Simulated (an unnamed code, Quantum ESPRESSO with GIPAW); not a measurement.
# From a shielding tensor to span, skew and asymmetry: 19F in K3ScF6

A GIPAW calculation (PBEsol, plane-wave PAW, Quantum ESPRESSO with GIPAW in a patched development version; no macroscopic shape term) gives this shielding tensor, in ppm and Cartesian axes, for one F site of K3ScF6 (atom 5; bound to ScK5; site symmetry 4mm):

```
     83.66        0.00        0.00
      0.00       83.66        0.00
      0.00        0.00      363.55
```

The cell is the Fm-3m form of a database entry, atoms relaxed, static and at 0 K.

To turn shieldings into shifts, lines fitted to measured solids are used. 19F bound to cations with low empty d or f shells (Ca, Sc, Ti, La and kin; for O also their heavier kin), which semilocal functionals deshield too much: δ = (44.2 − σ) / 1.409, zero at CFCl3, fitted to 5 measured values, from CaF2, LaF3 and ScF3, with a scatter of 5.3 ppm r.m.s., on σ without the shape term. Kinds of site that fitted badly were split off after the misses were seen, so the scatter is that of the points kept.

**Task.** Find the isotropic shielding, the principal values, span and skew, and the reduced anisotropy and asymmetry, and turn them into shifts.

1. The isotropic value is a third of the trace: (83.66 + 83.66 + 363.55) / 3 = 177.0 ppm.

2. Line positions depend to first order on the symmetric part alone, (σ + σᵀ)/2, which here differs from the tensor by rounding at most. Less the isotropic value it is

```
    -93.30        0.00        0.00
      0.00      -93.30        0.00
      0.00        0.00      186.59
```

3. For this traceless matrix D, let p = tr(D²)/6 = 8704 and q = det(D)/2 = 812079. With φ = arccos(q / p^(3/2)) / 3 = 0.00°, the eigenvalues are 2√p cos(φ + 120°·m): 186.6, -93.3 and -93.3. So σ11 = 83.7, σ22 = 83.7 and σ33 = 363.6 ppm.

4. Span Ω = σ33 − σ11 = 279.9 ppm. Skew κ = 3(σ_iso − σ22)/Ω = 1.00.

5. In the Haeberlen order, zz is the value farthest from σ_iso (363.6), yy the nearest (83.7). The reduced anisotropy is σ_zz − σ_iso = 186.6 ppm and η = (σ_yy − σ_xx)/(σ_zz − σ_iso) = 0.00. η = 0 and κ = ±1 follow from the axis through the site.

6. On the shift scale δ = (44.2 − σ) / 1.409: δ_iso = -94.2 ppm, δ11 = -28.0, δ22 = -28.0, δ33 = -226.6 ppm. From the shielding alone, a static powder pattern of a rigid site has its edges at δ11 and δ33 and its peak at δ22; dipolar couplings among these abundant spins would blur it. The line's scatter, 5.3 ppm, is the least error to expect on δ_iso. The slope was fitted to isotropic values, so its use on principal values is an assumption.

Measured cost of this study's runs, whether or not they are used above (PBEsol, K3ScF6, 10 atoms, k-mesh 3×3×3, cutoff 60 Ry), all on 4 MPI ranks of Arm Neoverse V1, shared host:

| program | run | wall time |
| --- | --- | --- |
| Quantum ESPRESSO's pw.x | SCF | 35 s |
| Quantum ESPRESSO's gipaw.x | NMR shieldings | 4.9 min |

Each time is that of one step. Some steps read the files of earlier runs, which need not all be listed here.

[Banner, clock, file and message-heading lines were taken out of the pw.x and gipaw.x logs.]

[Logs are printed without paths, hosts, clocks, repeated set-up lines and the standing remarks that a program may print on its own settings, such as how far it seeks lower states.]

[Hosts, paths, dates, database ids (printed as entryN), source tags and the programs' standing remarks are cut or masked in the printed files.]

[This study's Quantum ESPRESSO runs used a patched development version (8.0dev).]
